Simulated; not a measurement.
# Effective band structure of LaSi2 with random displacements of 0.16 Å

How much of the parent's band structure survives atomic motion in LaSi2 with random displacements of 0.16 Å? Spin–orbit coupling is left out of the bands unless a step names it.

Calculated with an electronic-structure code; DFT, LDA+U, plane-wave PAW, default files, scalar-relativistic.

## 1. Set-up

The cell holds 24 atoms: 8 La and 16 Si. Its edges and angles: a = 6.054 Å, b = 9.648 Å, c = 9.648 Å, α = 90.9°, β = 71.7°, γ = 71.7°. It derives from LaSi2. How the cell was made: thermal; rms displacement (Å): 0.16.

## 2. Unfolding onto the small cell

The supercell folds the bands of 4 small cells together. Projecting each state on the small cell's wave vectors undoes that and gives the initial-state part of what angle-resolved photoemission maps, without matrix elements.

File input.yaml:

```yaml
crystal:
  lattice:
    - [4.281, 4.281, 0.0]
    - [6.4215, -2.1405, 6.875]
    - [6.4215, -2.1405, -6.875]
  atoms:
    - { symbol: La, position: [0.3901610137, 0.1246519789, 0.620212056] }
    - { symbol: La, position: [0.6326219966, 0.3660849549, 0.8600872361] }
    - { symbol: La, position: [0.8815079746, 0.6214178146, 0.116519232] }
    - { symbol: La, position: [0.1270466829, 0.8801063424, 0.372760425] }
    - { symbol: La, position: [0.9933907006, 0.9936669934, 0.000144997] }
    - { symbol: La, position: [0.2538733448, 0.2510514156, 0.2549810152] }
    - { symbol: La, position: [0.4916196675, 0.4972241005, 0.4971146979] }
    - { symbol: La, position: [0.7694558735, 0.7482958089, 0.7347689422] }
    - { symbol: Si, position: [0.9548034823, 0.578390722, 0.4127390499] }
    - { symbol: Si, position: [0.2511799933, 0.8320299982, 0.6611099487] }
    - { symbol: Si, position: [0.4934282487, 0.0988867473, 0.9359604428] }
    - { symbol: Si, position: [0.7714857948, 0.3459857737, 0.1690765125] }
    - { symbol: Si, position: [0.0955553689, 0.4662428468, 0.7959927042] }
    - { symbol: Si, position: [0.3557250941, 0.7116189832, 0.0527991687] }
    - { symbol: Si, position: [0.6093218664, 0.9630476519, 0.2963680578] }
    - { symbol: Si, position: [0.8760910004, 0.2059217176, 0.5447245132] }
    - { symbol: Si, position: [0.1426252936, 0.2915511046, 0.9552400214] }
    - { symbol: Si, position: [0.382426802, 0.529270299, 0.2040079055] }
    - { symbol: Si, position: [0.612397275, 0.8076680867, 0.4633808341] }
    - { symbol: Si, position: [0.8546825025, 0.0455193309, 0.717737046] }
    - { symbol: Si, position: [0.0047066052, 0.408221681, 0.5894188668] }
    - { symbol: Si, position: [0.2472562338, 0.6558138254, 0.8300853138] }
    - { symbol: Si, position: [0.513562211, 0.9020962094, 0.0922501662] }
    - { symbol: Si, position: [0.7711915143, 0.1587670412, 0.3307647652] }
kpoints:
  mp_grid: { grid: [6, 4, 4] }
scf:
  occupations: { method: fermi_dirac, width: 0.05 }
  n_extra_bands: 25
hamiltonian:
  xc: lda
  pseudopotentials: { kind: paw }
  hubbard: [{ species: La, l: f, u_eff: 6 }]
output:
  forces: true
  stress: true
  dos:
    projected:
      site_lists:
        La: [0, 1, 2, 3, 4, 5, 6, 7]
        Si: [8, 9, 10, 11, 12, 13, 14, 15, 16, 17, 18, 19, 20, 21, 22, 23]
    de: 0.05
    e_range: [-30, 12]
    method: { smearing: { sigma: 0.1, scheme: gaussian } }
  eigenstates:
    kpoints:
      - [0.0, 0.0, 0.0]
      - [0.08333333, 0.04166667, 0.04166667]
      - [0.16666667, 0.08333333, 0.08333333]
      - [0.25, 0.125, 0.125]
      - [0.33333333, 0.16666667, 0.16666667]
      - [0.41666667, 0.20833333, 0.20833333]
      # [... 35 more points ...]
      - [0.3950905, 0.09263575, 0.09263575]
      - [0.451532, 0.177298, 0.177298]
    e_range: [-9.0, 4.0]
    unfold: { supercell_matrix: [[1, 1, 2], [0, 2, 1], [-1, 1, 1]] }
```

Command:

```
dft run input.yaml --threads 4 --pin off --max-ram 10240MiB --backend cpu --events-out ev --progress --plain --runs-dir out
```

Numbers of over 12 decimals in the logs are rounded to 6 here.

Log:

```text
La: projections on atomic orbitals take those of the free atom [Kr 4d10] 4f0 5s2 5p6 5d1 6s2, of charge +0.00 (hamiltonian.pseudopotentials.projection_atoms); the dataset's partial waves leave at most 1.9e-5 of an orbital's norm unspanned inside its sphere
Si: projections on atomic orbitals take those of the free atom [Ne] 3s2 3p2, of charge +0.00 (hamiltonian.pseudopotentials.projection_atoms); the dataset's partial waves leave at most 6.1e-8 of an orbital's norm unspanned inside its sphere
scf.n_extra_bands = 25 over 76 filled bands (N_el = 152.0): the run solves 101 bands
Engine: dft, aarch64-unknown-linux-gnu
Pseudopotentials: kind: paw
Pseudopotential: La, paw, valence charge 11, recommended cutoff 420 eV (normal), La.paw
Pseudopotential: Si, paw, valence charge 4, recommended cutoff 420 eV (normal), Si.paw
Functional definition: SPW92
  exchange = slater_x
  correlation = pw_c
Crystal: 24 atoms, lattice volume = 503.991 Å³
Basis set: ecut = 420 eV, 9833 PW (Γ)
Bands: 101, of which v1, the nominal top of the filled ones, is band 76 counted from 1 (75 counted from 0)
Symmetry: 1 space group operations
Space group: P1 (ITA 1), of the structure as read, at distance tolerance 8.0e-5 Å
k-points: 52 of 96 (time reversal used)
Non-local potential: La, projectors of the file, l = 0: 3, l = 1: 2, l = 2: 2, l = 3: 3
Non-local potential: Si, projectors of the file, l = 0: 2, l = 1: 2, l = 2: 2
PAW form: soft (Blöchl's): semilocal exchange-correlation on the pseudo side does not see the compensation charge
PAW frozen core: La, regenerated for the run's functional, and the local potential with it (the file was generated under x = pbe(κ = 0.804, μ = 0.219515), c = pbe(β = 0.066725))
PAW frozen core: Si, regenerated for the run's functional, and the local potential with it (the file was generated under x = pbe(κ = 0.804, μ = 0.219515), c = pbe(β = 0.066725))
PAW one-centre angular grid: La, 590 points (default); XC on 64 Gauss nodes
PAW one-centre angular grid: Si, 110 points (default); XC on 64 Gauss nodes
Initial density: superposition of atomic densities (chi_scale 0.1, normalization cell, long waves of neutral atoms under a Hubbard term (reshape's long-wave potential 0.01 eV rms, cloud 3.18 Å wide))
Initial wavefunctions: pseudopotential atomic-orbital guess
Functional: x = slater, c = lda
iter 1 solved again at ethr=2.08e-3 eV; its pass at ethr=3.10e-3 eV (dr2=3.17e0 eV) is discarded
SCF iter   1: F=—  HF=-58361.229424 eV  |F-HF|=—  |Δ(HF+E_count)|=         —  Δρ=2.35e-2  dr2=3.18e0  ethr=2.08e-3  ⟨swp⟩=2.2  Hψ=33506  notcnv=0
preconditioner: auto → Kerker (q_TF=auto, 2.234 Å⁻¹)  [metal: Δε(μ)=0.007 eV  Ē_g=10.626 eV  σ=0.050 eV  W_gap=0.04  n_scr=98 (ndim 8)  ℏωp=19.3 eV  f_vac=0.000  D(μ)=11.32/eV (n_scr^D=62)]
SCF iter   2: F=—  HF=-58360.626822 eV  |F-HF|=—  |Δ(HF+E_count)|=   6.03e-1  Δρ=1.39e-2  dr2=1.12e0  ethr=2.08e-3  ⟨swp⟩=3.0  Hψ=6512  notcnv=0
SCF iter   3: F=—  HF=-58360.294088 eV  |F-HF|=—  |Δ(HF+E_count)|=   3.33e-1  Δρ=1.27e-3  dr2=1.12e-2  ethr=7.35e-4  ⟨swp⟩=5.1  Hψ=10680  notcnv=0  defer=19
SCF iter   4: F=—  HF=-58360.291425 eV  |F-HF|=—  |Δ(HF+E_count)|=   2.66e-3  Δρ=2.32e-4  dr2=6.49e-4  ethr=7.35e-6  ⟨swp⟩=2.2  Hψ=7398  notcnv=0  defer=18
SCF iter   5: F=—  HF=-58360.291289 eV  |F-HF|=—  |Δ(HF+E_count)|=   1.35e-4  Δρ=6.27e-5  dr2=3.61e-5  ethr=4.27e-7  ⟨swp⟩=2.4  Hψ=9205  notcnv=0  defer=18
SCF iter   6: F=—  HF=-58360.291437 eV  |F-HF|=—  |Δ(HF+E_count)|=   1.48e-4  Δρ=1.18e-5  dr2=1.76e-6  ethr=2.38e-8  ⟨swp⟩=2.1  Hψ=7776  notcnv=0  defer=18
SCF iter   7: F=-58360.291437 eV  HF=-58360.291437 eV  |F-HF|=3.74e-8  |Δ(HF+E_count)|=   2.82e-7  Δρ=3.03e-6  dr2=8.44e-8  ethr=6.58e-11  ⟨swp⟩=12.3  Hψ=29698  notcnv=0
SCF 1 converged in 7 iterations: F = -58360.291437 eV  dr2 = 8.44e-8
  greatest PAW one-centre occupation: 0.973 electrons in one spin orbital (limit 2), on the La atom at site 6 (counted from 0), in its partial waves of l = 0
NSCF: frozen V_eff on 43 k-points
SCF converged after 7 iterations
Free energy (F): -58360.291437 eV
Harris-Foulkes:  -58360.291437 eV  (|F-HF|=3.74e-8)
Internal energy: -58360.196946 eV  (E = F + TS)
E sigma→0 (E₀):  -58360.244191 eV
Entropy (-TS):   -0.094491 eV (-3.937 meV/atom)
Fermi energy:    11.247937 eV
--- Per-component energies (eV) ---
  E_band       = -24.719532
  E_kinetic    = 2223.832379
  E_local      = -2647.265210  (includes V_loc(G=0)·N_el)
  E_nonlocal   = 1203.878532
  E_hartree    = 863.124621
  E_xc         = -2010.775535
  E_vxc        = -1967.938126  (∫ρ·V_xc dr)
  E_hubbard    = 1.945861  (on-site DFT+U / exact-exchange correction)
  E_vhub       = 1.933416  (the Hubbard potential's part of the band-sum identity)
  E_paw        = -49714.266845  (= ΣΔE_a)
  E_vpaw       = -565.406870  (= ΣTr[D̂ρ^β])
  E_aug_tail   = 0.000093  (compensation charges beyond the density's cutoff)
  E_ewald      = -8284.601865
  E_core_change = 3.931022  (= ΣΔE_core)
  E_smearing   = -0.094491  (= −TS)
  E_closure    = 0.000000  (closes the sum)
  Σ components = -58360.291437   (vs F -58360.291437, Δ=0.00e0)
--- Forces (eV/Å), atoms counted from 1 ---
  atom   1  La     0.03633170    -0.65813657    -0.38035074
  atom   2  La     1.07697008    -0.73804192    -0.21628959
  atom   3  La     0.30371636    -0.38980737    -0.04999549
  atom   4  La    -0.30516792    -0.13822768    -0.64763340
  atom   5  La     0.57063004     0.19948370     0.22119284
  atom   6  La    -0.01259343     0.07675436     0.05450570
  atom   7  La     0.06704414    -0.19439104    -0.09760062
  atom   8  La    -0.05600021    -0.95385160    -0.48461325
  atom   9  Si     0.93369701     0.72927596     0.08362703
  atom  10  Si     0.14925792    -0.54005704    -0.14896580
  atom  11  Si    -0.84022554     0.73924323    -0.69135097
  atom  12  Si    -0.91554434     0.20635506    -0.56525097
  atom  13  Si     0.08386581     0.60171214    -0.00407411
  atom  14  Si    -0.33727536     0.56596148     0.61239303
  atom  15  Si     0.30115877     0.39770938     0.87207916
  atom  16  Si    -0.11356799     0.16345256     0.48346501
  atom  17  Si    -0.48111524    -0.67383907    -0.24614592
  atom  18  Si     0.14578251    -0.48220624    -0.15314740
  atom  19  Si    -0.35682522     0.60473442    -1.08026156
  atom  20  Si    -0.07300883     0.60523388    -0.44403189
  atom  21  Si    -0.36564376     0.12791892     0.92447017
  atom  22  Si     0.69976883     0.29416059     0.36290152
  atom  23  Si    -0.40782070    -0.14745035     1.07196285
  atom  24  Si    -0.10345073    -0.39601587     0.52311072
  max |Σ_I F_I| component: 2.91e-5 eV/Å
--- Stress (GPa, compression-positive) ---
        0.341050      -0.161942       0.148499
       -0.161942       0.189010      -0.062426
        0.148499      -0.062426       1.488957
  P = ⅓ Tr σ = 0.6730 GPa (6.730 kbar)
--- Band table (eV; the first three rows and the last of 52) ---
  k-point 0: bands = [... 72 lower, 10.4206, 11.4285, 11.8138, 11.9177, 11.9447, 11.9933, 12.0944, 12.1139, ... 21 higher]
  k-point 1: bands = [... 72 lower, 10.9798, 11.0348, 11.5159, 11.5719, 11.7295, 11.7453, 11.8570, 11.9889, ... 21 higher]
  k-point 2: bands = [... 72 lower, 10.7760, 10.9818, 11.3048, 11.4059, 11.4971, 11.5792, 11.7361, 11.8178, ... 21 higher]
  k-point 51: bands = [... 72 lower, 10.6560, 10.7493, 10.8870, 10.9888, 11.0540, 11.2478, 11.4083, 11.5507, ... 21 higher]
Occupation matrices written to <dir>
```

Run time: 3.9 min. Hardware: 4 threads of Arm Neoverse V2, shared host; peak memory 6 GiB.

Numbers from this step:

- free energy: -58360.2914 eV
- energy at zero smearing: -58360.2442 eV
- smearing term TS: 0.09449 eV
- Fermi energy: 11.25 eV
- symmetry operations: 1
- pressure: 0.6730 GPa
- zero of energy: Fermi level
- share of occupied states in no projected shell: 0.0071 of the occupied states in the window
- DOS at the Fermi level: 11.46 states/eV/cell

A(k,E), total over k along the path and E. Zero: Fermi level.

Ten even steps from '0' (0.0 eV⁻¹) to '9' (4.7 eV⁻¹), each cell a mean:
```
856524642025367622698983565964
785223110004344442478565343144
872212420001511246458646865456
534124225432330046776787522333
354253231232123323433465520032
237943100001220002642210140201
244530000000134254132100015201
423421000000004754334100005433
003254322221245432100210021233
553334655557753322455566544455
774310133232111124786568876556
323122124433222234324321110000
631311322223433343346767753321
143024555555444321120020023113
004533000000000000110011001333
000120000000000002100002112332
000013000000023331000000551001
000000200001310000000002002000
000000020032000000000020000200
000000017620000000000110000020
012100220023211123321100000013
432364100000123100023000000000
```
Columns: k along the path (Å⁻¹) from 0 to 3.89 (not evenly spaced); rows upwards: E (eV) from -8.7 to 2.79.

Peaks of A(k,E) at the labelled points: for each region the eleven nearest the zero at most, each over 6 % of that point's highest, and the highest may be left out; weight and spread sum the levels within three half widths or 0.3 eV, so near peaks share levels. Peaks of the spectral function, the first 40 of 66 rows:

| point | weight on | E (eV) | A (1/eV) | weight near the peak | rms spread of levels (eV) |
| --- | --- | --- | --- | --- | --- |
| Γ | total | -1 | 6.194 | 1.872 | 0.091 |
| Γ | total | -0.82 | 6.341 | 1.872 | 0.091 |
| Γ | total | 0.18 | 6.087 | 0.932 | 0 |
| Γ | total | 0.58 | 2.002 | 1.197 | 0.11 |
| Γ | total | 0.68 | 3.376 | 1.197 | 0.11 |
| Γ | total | 0.86 | 3.722 | 2.052 | 0.203 |
| Γ | total | 1.06 | 3.494 | 1.338 | 0.126 |
| Γ | total | 1.16 | 3.908 | 1.511 | 0.187 |
| Γ | total | 1.6 | 6.764 | 2.605 | 0.135 |
| Γ | total | 1.64 | 7.089 | 3.458 | 0.158 |
| Γ | total | 1.9 | 8.415 | 2.852 | 0.144 |
| X | total | -2.56 | 0.855 | 0.395 | 0.135 |
| X | total | -2.44 | 0.887 | 0.161 | 0.071 |
| X | total | -2.06 | 6.496 | 1.817 | 0.102 |
| X | total | -1.96 | 4.919 | 1.833 | 0.104 |
| X | total | -1.8 | 2.625 | 1.849 | 0.108 |
| X | total | 0.26 | 0.507 | 0.268 | 0.152 |
| X | total | 0.48 | 1.194 | 0.238 | 0.096 |
| X | total | 0.84 | 5.379 | 1.64 | 0.092 |
| X | total | 1.02 | 5.564 | 1.659 | 0.095 |
| X | total | 1.36 | 0.809 | 0.15 | 0.136 |
| X | total | 2.74 | 5.403 | 1.796 | 0.119 |
| P | total | -3.44 | 0.677 | 0.274 | 0.138 |
| P | total | -3.36 | 0.789 | 0.164 | 0.09 |
| P | total | -2.98 | 9.864 | 1.773 | 0.051 |
| P | total | -2.48 | 0.841 | 0.282 | 0.177 |
| P | total | -2.4 | 0.896 | 0.207 | 0.101 |
| P | total | -2.06 | 5.361 | 1.876 | 0.121 |
| P | total | -1.84 | 4.32 | 1.853 | 0.125 |
| P | total | 0.58 | 3.999 | 1.259 | 0.106 |
| P | total | 0.7 | 3.131 | 1.765 | 0.177 |
| P | total | 1 | 3.41 | 1.294 | 0.156 |
| P | total | 1.26 | 0.647 | 0.71 | 0.14 |
| N | total | -1.52 | 1.866 | 1.324 | 0.2 |
| N | total | -1.36 | 2.212 | 1.481 | 0.146 |
| N | total | -1.24 | 3.214 | 2.11 | 0.16 |
| N | total | -1.14 | 5.641 | 2.257 | 0.14 |
| N | total | -0.98 | 5.887 | 2.49 | 0.15 |
| N | total | -0.78 | 3.841 | 1.782 | 0.123 |
| N | total | -0.68 | 2.741 | 1.079 | 0.094 |

The DOS has structure finer than the step of the table below, so its rows give means over 0.5 eV, whole bins alone (the curve runs from -18.9 to 2.52 eV). Peaks (eV: height): total -16.57: 80.7, -9.97: 14.0, -4.08: 18.9, -2.08: 24.3; Si 3p -4.08: 14.5, -3.38: 7.64, -2.08: 13.3, 1.23: 4.66; La 5d -9.97: 1.87, -4.08: 2.62, -2.08: 8.86; Si 3s -9.97: 8.73, -9.07: 4.55, -8.18: 3.76, -5.88: 2.09; La 6s -10.88: 0.726, -10.57: 0.728, -4.08: 0.684, -3.38: 0.890.

DOS against E, zero at the Fermi level; means over each step; 7 of 8 lines; values in states/eV/cell:

| E (eV) | total | Si 3p | La 5d | Si 3s | La 6s | La 6p | La 4f |
| --- | --- | --- | --- | --- | --- | --- | --- |
| -18.0 | 0 | 0 | 0 | 0 | 0 | 0 | 0 |
| -17.5 | 0.198 | 0.00972 | 0.00134 | 0.0129 | 0.00110 | 0 | 1.6e-5 |
| -17.0 | 38.5 | 2.26 | 0.268 | 1.01 | 0.288 | 0 | 0.00450 |
| -16.5 | 56.6 | 1.75 | 0.257 | 0.202 | 0.154 | 0 | 0.00831 |
| -16.0 | 0.687 | 0.00848 | 0.00182 | 6.8e-4 | 7.2e-4 | 0 | 8.1e-5 |
| -15.5 | 0 | 0 | 0 | 0 | 0 | 0 | 0 |
| -15.0 | 0 | 0 | 0 | 0 | 0 | 0 | 0 |
| -14.5 | 0 | 0 | 0 | 0 | 0 | 0 | 0 |
| -14.0 | 0 | 0 | 0 | 0 | 0 | 0 | 0 |
| -13.5 | 0 | 0 | 0 | 0 | 0 | 0 | 0 |
| -13.0 | 0 | 0 | 0 | 0 | 0 | 0 | 0 |
| -12.5 | 0 | 0 | 0 | 0 | 0 | 0 | 0 |
| -12.0 | 3.7e-4 | 0 | 0 | 2.1e-4 | 1.5e-4 | 0 | 0 |
| -11.5 | 0.505 | 0.0141 | 0.00532 | 0.295 | 0.177 | 0.0118 | 6.3e-4 |
| -11.0 | 2.32 | 0.157 | 0.0524 | 1.38 | 0.587 | 0.127 | 0.00301 |
| -10.5 | 5.03 | 0.525 | 0.284 | 3.14 | 0.635 | 0.423 | 0.00690 |
| -10.0 | 10.0 | 1.34 | 1.18 | 6.23 | 0.419 | 0.801 | 0.0127 |
| -9.5 | 6.48 | 1.35 | 0.886 | 3.66 | 0.209 | 0.348 | 0.0140 |
| -9.0 | 6.81 | 1.64 | 0.806 | 3.78 | 0.158 | 0.384 | 0.0216 |
| -8.5 | 3.54 | 1.03 | 0.467 | 1.80 | 0.0721 | 0.142 | 0.0139 |
| -8.0 | 7.05 | 2.31 | 0.957 | 3.39 | 0.122 | 0.210 | 0.0339 |
| -7.5 | 3.97 | 1.43 | 0.526 | 1.84 | 0.0435 | 0.0970 | 0.0243 |
| -7.0 | 2.71 | 1.09 | 0.303 | 1.19 | 0.0214 | 0.0702 | 0.0205 |
| -6.5 | 3.31 | 1.51 | 0.319 | 1.32 | 0.0474 | 0.0785 | 0.0282 |
| -6.0 | 5.83 | 3.12 | 0.516 | 1.79 | 0.216 | 0.116 | 0.0443 |
| -5.5 | 4.22 | 2.36 | 0.432 | 1.14 | 0.155 | 0.0867 | 0.0286 |
| -5.0 | 2.09 | 1.29 | 0.285 | 0.385 | 0.0723 | 0.0411 | 0.0125 |
| -4.5 | 10.6 | 8.00 | 1.35 | 0.413 | 0.498 | 0.251 | 0.0554 |
| -4.0 | 16.0 | 12.3 | 2.20 | 0.361 | 0.563 | 0.423 | 0.0853 |
| -3.5 | 10.0 | 6.86 | 1.82 | 0.347 | 0.638 | 0.262 | 0.0580 |
| -3.0 | 10.0 | 6.56 | 2.13 | 0.354 | 0.542 | 0.297 | 0.0660 |
| -2.5 | 15.4 | 9.08 | 4.93 | 0.367 | 0.288 | 0.473 | 0.0996 |
| -2.0 | 21.1 | 11.3 | 8.02 | 0.578 | 0.166 | 0.631 | 0.153 |
| -1.5 | 8.35 | 3.62 | 3.93 | 0.367 | 0.0546 | 0.0847 | 0.116 |
| -1.0 | 7.05 | 2.47 | 3.23 | 0.827 | 0.0856 | 0.0432 | 0.142 |
| -0.5 | 7.81 | 2.73 | 3.15 | 1.22 | 0.0940 | 0.0461 | 0.222 |
| 0.0 | 11.4 | 3.86 | 4.55 | 1.79 | 0.134 | 0.0595 | 0.406 |
| 0.5 | 11.8 | 3.69 | 4.99 | 1.58 | 0.177 | 0.0543 | 0.504 |
| 1.0 | 14.9 | 4.38 | 6.34 | 1.66 | 0.443 | 0.0629 | 0.828 |
| 1.5 | 15.7 | 4.07 | 7.05 | 1.48 | 0.557 | 0.0613 | 1.03 |
| 2.0 | 16.3 | 3.67 | 7.78 | 1.36 | 0.626 | 0.0488 | 1.27 |

Simulated valence spectra by photon energy, shown to 13 eV, since a deeper line would dwarf them at some energies; the 100 % can be that line's tail at the edge; this run's widths, added to any smearing of the DOS itself: Gaussian 0.6 eV, Lorentzian 0.05 eV plus 0.03 an eV of depth. Intensity against binding energy, zero at the Fermi level; values in % of the maximum within 13 eV:

| binding energy (eV) | 21.2 eV | 150 eV | 400 eV | 1486.7 eV | 8047.8 eV |
| --- | --- | --- | --- | --- | --- |
| -1 | 0.704 | 1.05 | 1.05 | 1.20 | 2.11 |
| 0 | 30.5 | 42.6 | 39.6 | 37.1 | 39.1 |
| 1 | 46.4 | 46.2 | 48.5 | 50.3 | 51.0 |
| 2 | 99.0 | 96.6 | 98.0 | 98.7 | 90.0 |
| 3 | 38.0 | 61.5 | 51.7 | 44.6 | 46.4 |
| 4 | 32.6 | 82.9 | 60.9 | 44.1 | 44.1 |
| 5 | 8.94 | 25.6 | 19.8 | 16.4 | 21.6 |
| 6 | 9.14 | 35.5 | 28.6 | 25.9 | 39.0 |
| 7 | 7.00 | 24.3 | 21.3 | 21.5 | 34.2 |
| 8 | 12.8 | 38.2 | 35.4 | 38.1 | 61.1 |
| 9 | 12.5 | 38.7 | 37.5 | 42.6 | 72.3 |
| 10 | 14.3 | 46.2 | 46.6 | 55.7 | 99.7 |
| 11 | 2.87 | 16.3 | 16.4 | 21.1 | 47.0 |
| 12 | - | 3.54 | 4.30 | 7.47 | 22.2 |

Maxima picked by a test of local sharpness, so broad peaks and shoulders can be missing; peaks within 0.45 eV of a curve's cut are left out. Valence peaks, by row:

| photon energy (eV) | binding energy (eV) | height (% of the maximum within 13 eV) | main shell | its share (%) |
| --- | --- | --- | --- | --- |
| 21.2 | 9.8 | 14.83 | La 5d | 79.04 |
| 21.2 | 8.05 | 12.84 | La 5d | 80 |
| 21.2 | 5.8 | 9.61 | La 5d | 73.52 |
| 21.2 | 4.05 | 32.76 | La 5d | 80.09 |
| 21.2 | 2.05 | 100 | La 5d | 93.46 |
| 21.2 | 0.4 | 46.78 | La 5d | 94.43 |
| 150 | 16.7 | 212.9 | La 5p | 93.69 |
| 150 | 9.95 | 46.39 | Si 3s | 75.48 |
| 150 | 8.05 | 38.33 | Si 3s | 56.05 |
| 150 | 5.85 | 36.6 | Si 3p | 51.28 |
| 150 | 4.1 | 84.11 | Si 3p | 81.09 |
| 150 | 2.15 | 100 | Si 3p | 68.23 |
| 150 | 0.35 | 61.86 | La 4f | 43.64 |
| 400 | 16.7 | 354.8 | La 5p | 97.13 |
| 400 | 9.95 | 46.78 | Si 3s | 73.03 |
| 400 | 8.05 | 35.62 | Si 3s | 58.83 |
| 400 | 5.85 | 29.34 | Si 3s | 40.49 |
| 400 | 4.1 | 61.56 | Si 3p | 63.48 |
| 400 | 2.1 | 100 | La 5d | 47.89 |
| 400 | 0.35 | 58.57 | La 5d | 38.59 |
| 1487 | 16.7 | 831.1 | La 5p | 99 |
| 1487 | 10 | 55.83 | Si 3s | 73.05 |
| 1487 | 8.05 | 38.38 | Si 3s | 64.95 |
| 1487 | 5.9 | 26.33 | Si 3s | 54.27 |
| 1487 | 4.05 | 44.43 | La 5d | 48.16 |
| 1487 | 2.05 | 100 | La 5d | 76.22 |
| 1487 | 0.4 | 55.91 | La 5d | 64.44 |
| 8048 | 16.7 | 2938 | La 5p | 99.6 |
| 8048 | 10 | 100 | Si 3s | 74.39 |
| 8048 | 8.1 | 61.72 | Si 3s | 73.69 |
| 8048 | 5.9 | 39.44 | Si 3s | 66.07 |
| 8048 | 4.1 | 44.45 | La 5d | 43.34 |
| 8048 | 2.1 | 91.17 | La 5d | 75.53 |
| 8048 | 0.4 | 58.5 | La 5d | 55.91 |

[end of part 1 of 3]

[Logs are printed without paths, hosts, clocks, repeated set-up lines and the standing remarks that a program may print on its own settings, such as how far it seeks lower states.]

[Hosts, paths, dates, database ids (printed as entryN), source tags and the programs' standing remarks are cut or masked in the printed files.]

[Maps of the electrostatic potential energy from the program leave out the sawtooth potential of an applied field or a dipole correction, so their vacuum need not be flat; work functions include it.]
